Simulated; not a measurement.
# Charge state +2 of V_O in SiO2 (P3_221), part 2 of 2

Wanted: the geometry of V_O at charge +2 in SiO2 (P3_221), and the states that it brings. We take a cell of 72 host atoms with 1 O taken out.

Plane-wave PAW DFT, PBEsol; relaxation and single points of a defect supercell at fixed charge in a uniform background.

So far. Step 2 (Geometry, PBEsol): Among the atoms that came to bonding distance: Si20–O23 1.82 Å (from 3.65).

## 3. Single point on the relaxed structure

Level of this step: plane-wave PAW DFT, PBEsol; single point of a charged defect supercell on the structure relaxed with PBEsol.

The relaxed structure is kept and the sampling changed to a 2×2×2 shifted mesh. This run also reports how far each state near the gap is spread.

The sampling is now a 2×2×2 shifted mesh.

qp2.point/input.yaml

```yaml
crystal:
  checkpoint: "../qp2.relax.run"
  host: checkpoint
total_charge: 2
basis:
  ecutwfc: 420
  xc_grid: 2
hamiltonian:
  xc: pbesol
kpoints:
  mp_grid: { grid: [2, 2, 2], shift: [0.5, 0.5, 0.5] }
scf:
  occupations: { method: fermi_dirac, width: 0.01 }
  max_iter: 80
output:
  forces: true
  eigenvalues: true
  charged_corrections:
    epsilon: [2.49, 2.49, 2.52]
    static_epsilon: [4.62, 4.62, 4.85]
    defect_position: [0.293451, 0.427731, 0.440576]
  eigenstates: { localisation: true }
  populations: true
  band_densities: [{ bands: [v1, v1] }, { bands: [c1, c1] }]
  write_density: true
  write_potential: true
  volumetric_format: npy
checkpoint:
  read: "../qp2.relax.run"
  write: "../qp2.point.run"
  compress: false
  write_wavefunctions: false
  write_every: 100000
```

Launch:

```bash
> dft run input.yaml --threads 8 --pin off --max-ram 22609MiB --backend cpu --events-out ev --progress --plain --runs-dir out
```

Numbers of over 12 decimals in the logs are rounded to 6 here.

The program printed:

```text
[...]
crystal.checkpoint: the structure is that of <dir>, a `relax` run, at its step 13: its result, under pbesol at a charge of 2 e; 71 atoms read, 0 with a starting moment; crystal.structure_sha256 for this input is
[...]
Crystal: 71 atoms, lattice volume = 922.944 Å³
Basis set: ecut = 420 eV, 18049 PW (Γ), exchange–correlation on 144×144×150 points (8 copies of the dense FFT grid, shifted against one another)
Bands: 259, of which v1, the nominal top of the filled ones, is band 188 counted from 1 (187 counted from 0)
Symmetry: 1 space group operations
[...]
k-points: 4 of 8 (time reversal used)
[...]
Stability of the state it starts from, as read at its close in the unpolarized treatment: not read negative (Ritz values of 1 − χ₀K, real part plus size of imaginary part, from 1.0 to 1.2, by its mixing steps under no symmetry)
[...]
iter 1 solved again at ethr=2.87e-7 eV; its pass at ethr=3.10e-3 eV (dr2=1.08e-3 eV) is discarded
[...]
SCF iter   4: F=-41363.668608 eV  HF=-41363.668608 eV  |F-HF|=2.97e-8  |Δ(HF+E_count)|=   1.02e-7  Δρ=2.49e-6  dr2=5.53e-8  ethr=2.66e-11  ⟨swp⟩=9.8  Hψ=7511  notcnv=0
SCF 1 converged in 4 iterations: F = -41363.668608 eV  dr2 = 5.53e-8
[...]
SCF converged after 4 iterations
Free energy (F): -41363.668608 eV
[...]
Internal energy: -41363.668608 eV  (E = F + TS)
E sigma→0 (E₀):  -41363.668608 eV
Fermi energy:    4.617417 eV
[...]
--- Forces (eV/Å), atoms counted from 1 ---
  atom   1  Si     0.00023600    -0.00022174    -0.00144679
  atom   2  Si     0.00111065     0.00158286    -0.00057191
  [... 1 atom left out ...]
  atom   4  O     -0.00883612     0.00699533    -0.00156265
  [... 1 atom left out ...]
  atom   6  O     -0.00173785     0.00129666     0.00577222
  [... 3 atoms left out ...]
  atom  10  Si     0.00017179    -0.00196992    -0.00372518
  [... 3 atoms left out ...]
  atom  14  O     -0.00698400    -0.00160603     0.00062660
  [... 1 atom left out ...]
  atom  16  O      0.00262665     0.00142973     0.00081274
  [... 3 atoms left out ...]
  atom  20  Si     0.00080523    -0.00501056    -0.00164998
  [... 3 atoms left out ...]
  atom  24  O     -0.00294448     0.00355951     0.00514755
  [... 1 atom left out ...]
  atom  26  O      0.00556699    -0.00100022    -0.00022053
  [... 7 atoms left out ...]
  atom  34  O      0.00109522     0.00173217     0.00118269
  atom  35  O      0.00616614    -0.00285639     0.00117355
  [... 36 atoms left out ...]
  max |Σ_I F_I| component: 1.28e-4 eV/Å
[...]
F Makov-Payne    = n/a  (the rows are of the electrons' constant alone; dft place-levels tells what screens the charge)
[...]
--- Band table (eV) ---
[...]
[... further k-points left out ...]
--- Löwdin populations: 71 sites ---
  site symbol       q [e]
     0     Si      2.2215
     1     Si      2.2222
  [... 1 atom left out ...]
     3      O      6.7483
  [... 1 atom left out ...]
     5      O      6.7036
  [... 3 atoms left out ...]
     9     Si      2.1581
  [... 3 atoms left out ...]
    13      O      6.7232
  [... 1 atom left out ...]
    15      O      6.7202
  [... 3 atoms left out ...]
    19     Si      2.2381
  [... 3 atoms left out ...]
    23      O      6.7586
  [... 1 atom left out ...]
    25      O      6.7462
  [... 7 atoms left out ...]
    33      O      6.7600
    34      O      6.7685
  [... 36 atoms left out ...]
  spilling = 0.013706 (of n_electrons = 376.000000)
--- Band densities, each state counted as filled ---
  window                                       electrons  max residual (eV)  cut levels
  bands: [v1, v1]                               2.000000             2.3e-9           0
  bands: [c1, c1]                               2.000000             7.6e-5           0
```

Run time: 49 s. Hardware: 8 threads of Arm Neoverse V2, shared host; peak memory 4.3 GiB; 5.6 min of CPU time.

Under PBEsol at a 2×2×2 shifted mesh the largest force component on this structure is 0.01 eV/Å.

From eigenstates.tsv, first k-point; energies on the run's zero. The participation number counts the atoms that a state is spread over, of 71; bands count from 0.

```csv
spin,band,energy (eV),occupation,participation,largest share on,share
both,182,2.067,2.00,25.1,O35,0.09
both,183,2.105,2.00,29.5,O5,0.06
both,184,2.168,2.00,28.3,O51,0.07
both,185,2.214,2.00,25.4,O68,0.10
both,186,2.264,2.00,24.7,O58,0.08
both,187,2.275,2.00,20.1,O49,0.11
both,188,6.995,0.00,4.6,Si10,0.42
both,189,7.700,0.00,3.5,Si10,0.50
both,190,8.368,0.00,22.3,O23,0.12
both,191,9.197,0.00,57.5,O23,0.03
both,192,9.553,0.00,51.8,O15,0.04
```

Under PBEsol at the first k-point of a 2×2×2 shifted mesh, the highest filled state is spread over 20 of 71 atoms, and the lowest empty one, 4.72 eV above it, is spread over 5 of 71 atoms.

Valence electrons by atom (Löwdin), nearest atoms first, with the excess over far atoms of the same element, which can also hold differences between inequivalent host sites (the log counts sites from 0):

```
atom  distance from the centre (Å)  electrons  excess
Si10                          2.25      2.158  -0.067
  O6                          2.56      6.704  -0.058
 O14                          2.69      6.723  -0.038
 O16                          2.84      6.720  -0.041
 O26                          2.91      6.746  -0.015
  O4                          2.96      6.748  -0.013
Si20                          3.00      2.238   0.013
 O24                          3.01      6.759  -0.003
```

Smooth density of the highest filled band in the bc plane at fractional x = 0.294, through the centre, with atoms of Si and O within 0.45 Å of it.

Values in units of 1e-3 Å⁻³, 13 rows by 16 columns, each cell a mean:
```
0.2 0.1 0.4 0.3 0.1 0.3 6.7 5.1 0.2 0.0 0.1 0.1 0.0 0.1 1.8 3.3
0.1 0.3 0.9 0.6 0.1 0.2 1.6 0.8 0.0 0.1 0.2 0.2 0.1 0.0 0.1 0.1
0.2 0.1 0.1 0.1 0.0 0.0 0.1 0.1 0.3 0.9 0.2 0.0 0.0 0.0 0.0 0.1
2.0 0.3 0.0 0.0 0.0 0.0 0.1 0.4 6.6 9.8 1.1 0.1 0.0 0.0 0.1 1.0
0.3 0.1 0.0 0.0 0.0 0.0 0.0 0.3 2.3 2.6 0.4 0.1 0.2 0.1 0.1 0.2
0.0 0.0 0.0 0.1 0.0 0.0 0.0 0.0 0.1 0.1 0.2 0.4 0.6 0.4 0.1 0.0
0.1 0.0 0.0 0.0 0.0 0.0 0.0 0.0 0.0 0.0 0.2 0.4 0.2 0.1 0.4 1.0
0.2 0.0 0.0 0.1 0.0 0.0 0.0 0.0 0.0 0.0 0.2 0.4 0.1 0.0 0.3 1.0
0.1 0.3 0.1 0.1 0.0 0.0 0.0 0.0 0.0 0.1 0.2 0.5 0.1 0.0 0.0 0.1
0.9 1.9 0.4 0.0 0.0 0.0 0.0 0.0 0.1 0.3 0.2 0.0 0.0 0.0 0.0 0.1
0.5 0.8 0.2 0.1 0.2 0.2 0.1 0.1 0.8 0.8 0.1 0.0 0.0 0.0 0.0 0.1
0.0 0.0 0.1 0.1 0.2 0.2 0.1 0.0 0.2 0.2 0.0 0.0 0.0 0.0 0.0 0.0
0.1 0.0 0.2 0.2 0.1 0.1 0.5 0.5 0.1 0.0 0.0 0.1 0.0 0.1 0.7 1.1
```
Columns run along b (9.9 Å), rows up along c (10.9 Å). Atoms in or near the plane, at fractional coordinates: Si at (0.27, 0.00), Si at (0.01, 0.33), Si at (0.20, 0.52), O at (0.43, 0.93), Si at (0.76, 0.00), O at (0.95, 0.45), Si at (0.78, 0.50), O at (0.91, 0.96).

Smooth density of the lowest empty band in the bc plane at fractional x = 0.294, through the centre, with atoms of Si and O within 0.45 Å of it.

Values in Å⁻³, 13 rows by 16 columns, each cell a mean:
```
0.00 0.00 0.00 0.00 0.00 0.00 0.00 0.00 0.00 0.00 0.00 0.00 0.00 0.00 0.00 0.00
0.00 0.00 0.00 0.00 0.00 0.00 0.00 0.00 0.00 0.00 0.00 0.00 0.00 0.00 0.00 0.00
0.00 0.00 0.00 0.00 0.00 0.00 0.00 0.00 0.00 0.00 0.00 0.00 0.00 0.00 0.00 0.00
0.01 0.00 0.00 0.00 0.00 0.00 0.00 0.00 0.00 0.00 0.00 0.00 0.00 0.00 0.00 0.00
0.01 0.02 0.03 0.01 0.00 0.00 0.00 0.00 0.00 0.00 0.00 0.00 0.00 0.00 0.00 0.00
0.02 0.07 0.11 0.02 0.03 0.04 0.02 0.01 0.00 0.00 0.00 0.00 0.00 0.00 0.00 0.00
0.01 0.04 0.07 0.02 0.11 0.09 0.03 0.01 0.00 0.00 0.00 0.00 0.00 0.00 0.00 0.05
0.01 0.00 0.01 0.01 0.02 0.03 0.01 0.00 0.00 0.00 0.00 0.00 0.00 0.01 0.01 0.02
0.00 0.00 0.00 0.00 0.00 0.01 0.00 0.00 0.00 0.00 0.00 0.00 0.00 0.00 0.00 0.00
0.00 0.00 0.01 0.00 0.00 0.00 0.00 0.00 0.00 0.00 0.00 0.00 0.00 0.00 0.00 0.00
0.00 0.00 0.00 0.00 0.00 0.00 0.00 0.00 0.00 0.00 0.00 0.00 0.00 0.00 0.00 0.00
0.00 0.00 0.00 0.00 0.00 0.00 0.00 0.00 0.00 0.00 0.00 0.00 0.00 0.00 0.00 0.00
0.00 0.00 0.00 0.00 0.00 0.00 0.00 0.00 0.00 0.00 0.00 0.00 0.00 0.00 0.00 0.00
```
Columns run along b (9.9 Å), rows up along c (10.9 Å). Atoms in or near the plane, at fractional coordinates: Si at (0.27, 0.00), Si at (0.01, 0.33), Si at (0.20, 0.52), O at (0.43, 0.93), Si at (0.76, 0.00), O at (0.95, 0.45), Si at (0.78, 0.50), O at (0.91, 0.96).

Electrostatic potential energy in the bc plane at fractional x = 0.294, through the centre, with atoms of Si and O within 0.45 Å of it. With pseudopotentials it is smooth inside the atoms' cores, unlike the true potential.

Ten even steps from '0' (-44 eV) to '9' (10 eV), each cell a mean:
```
9999973002422599998620034114
8889887557400388888765577335
4578889889743445788888899876
2258999999987401479999999975
4578999999997522589999999986
4589999999998754689999999997
6689999999999843599999999998
9999999999999976899999999999
9999988999999999999999999999
9998866789999999999998888999
9998620268999999999874247899
9998510157899999999840005766
5998743468999999999851015301
5888877889999999999876567300
5467878999999999999988889865
0026889999999999999999999974
1037899999999999877899999975
6568999999999998666789999987
8789999999999995456789999999
9999999999999997678899999999
9999999999999999999999999999
9999998778999999999877789999
9999985224799999998741258999
9999861001688999998500016558
```
Columns run along b (9.9 Å; values clipped at the 3rd and 97th percentile), rows up along c (10.9 Å). Atoms in or near the plane, at fractional coordinates: Si at (0.27, 0.00), Si at (0.01, 0.33), Si at (0.20, 0.52), O at (0.43, 0.93), Si at (0.76, 0.00), O at (0.95, 0.45), Si at (0.78, 0.50), O at (0.91, 0.96).

From the caveats of place-levels on the PBEsol run of this state at a 2×2×2 shifted mesh, each cut to its opening words:

- charge +2: it parts from the run at its places by a charge that spreads by about 2.4 Å along one vector (1.5 Å or more is wide), by its potential at epsilon [2.49, 2.49, [...]
- charge +2: its alignment with the host at atomic sites is doubtful: a part of the defect, Si at [0.1958, 0.5814, 0.2516], stands 3.00 Å off the defect's place or the [...]
- charge +2: its alignment with the host at atomic sites is doubtful: the mean over the far sites moves by +0.1149 eV from their farther parts to their nearer, more than [...]
- charge +2: the far atoms show a dipole or second moment of the defect's charge, for which the correction takes or leaves out 0.63 eV: further moments aren't read, and the [...]

## 4. What came out

| Item | Value |
| --- | --- |
| charge | +2 |
| total moment | none, the run has no spin polarisation |
| energy gained in the first finished relaxation of this state as set up | 6.29 eV, from the randomly displaced start |
| largest displacement from the ideal sites | 1.38 Å |
| atoms nearest to the centre | Si 2.25, O 2.56, O 2.69, O 2.84, O 2.91, O 2.96, Si 3.00, O 3.01 Å |
| highest filled state at the first k-point | spread over 20 of 71 atoms |
| lowest empty state at the first k-point | 4.72 eV above it, spread over 5 of 71 atoms |

**Reading.** At charge +2 the cell relaxes by 6.29 eV from its start (a figure that depends in part on that start) in its first finished relaxation; after the last one (PBEsol) atoms stand up to 1.38 Å from the ideal sites; at the first k-point the highest filled state is spread over 20 of 71 atoms and the lowest empty one lies 4.72 eV above it. place-levels (PBEsol) holds charge +2 at 0 μB, and puts (+2/+1) at 2.60 eV (no change of the lowest state) above the valence top, with a gap of 5.72 eV. The energy fell by 6.287 eV from the randomly displaced start; against the sites as typed, Si20 ends farthest off, by 1.38 Å, once the mean shift is taken out. Atoms in the farther half of the cell moved by 0.12 Å (median): the host may distort by itself, the coarse k-points may move its atoms, or the cell is too small for the defect's strain, so these moves and energies may not be those of an isolated defect. Against a neutral run at the same places, place-levels reads the difference in charge as wide (2.36 Å where it is widest against the cell, wide from 1.48 Å); the carrier so read can be that of either run. What this leaves open: PBEsol makes the gap too small and tends to spread out bound carriers.

[Logs are printed without paths, hosts, clocks, repeated set-up lines and the standing remarks that a program may print on its own settings, such as how far it seeks lower states.]

[Hosts, paths, dates, database ids (printed as entryN), source tags and the programs' standing remarks are cut or masked in the printed files.]

[A defect's name tells the site on which it was built; relaxed atoms can leave that site.]

[For some hosts the program warned that the k-mesh of the response run may be too coarse for force constants and the static dielectric constant; such warnings are not shown here.]
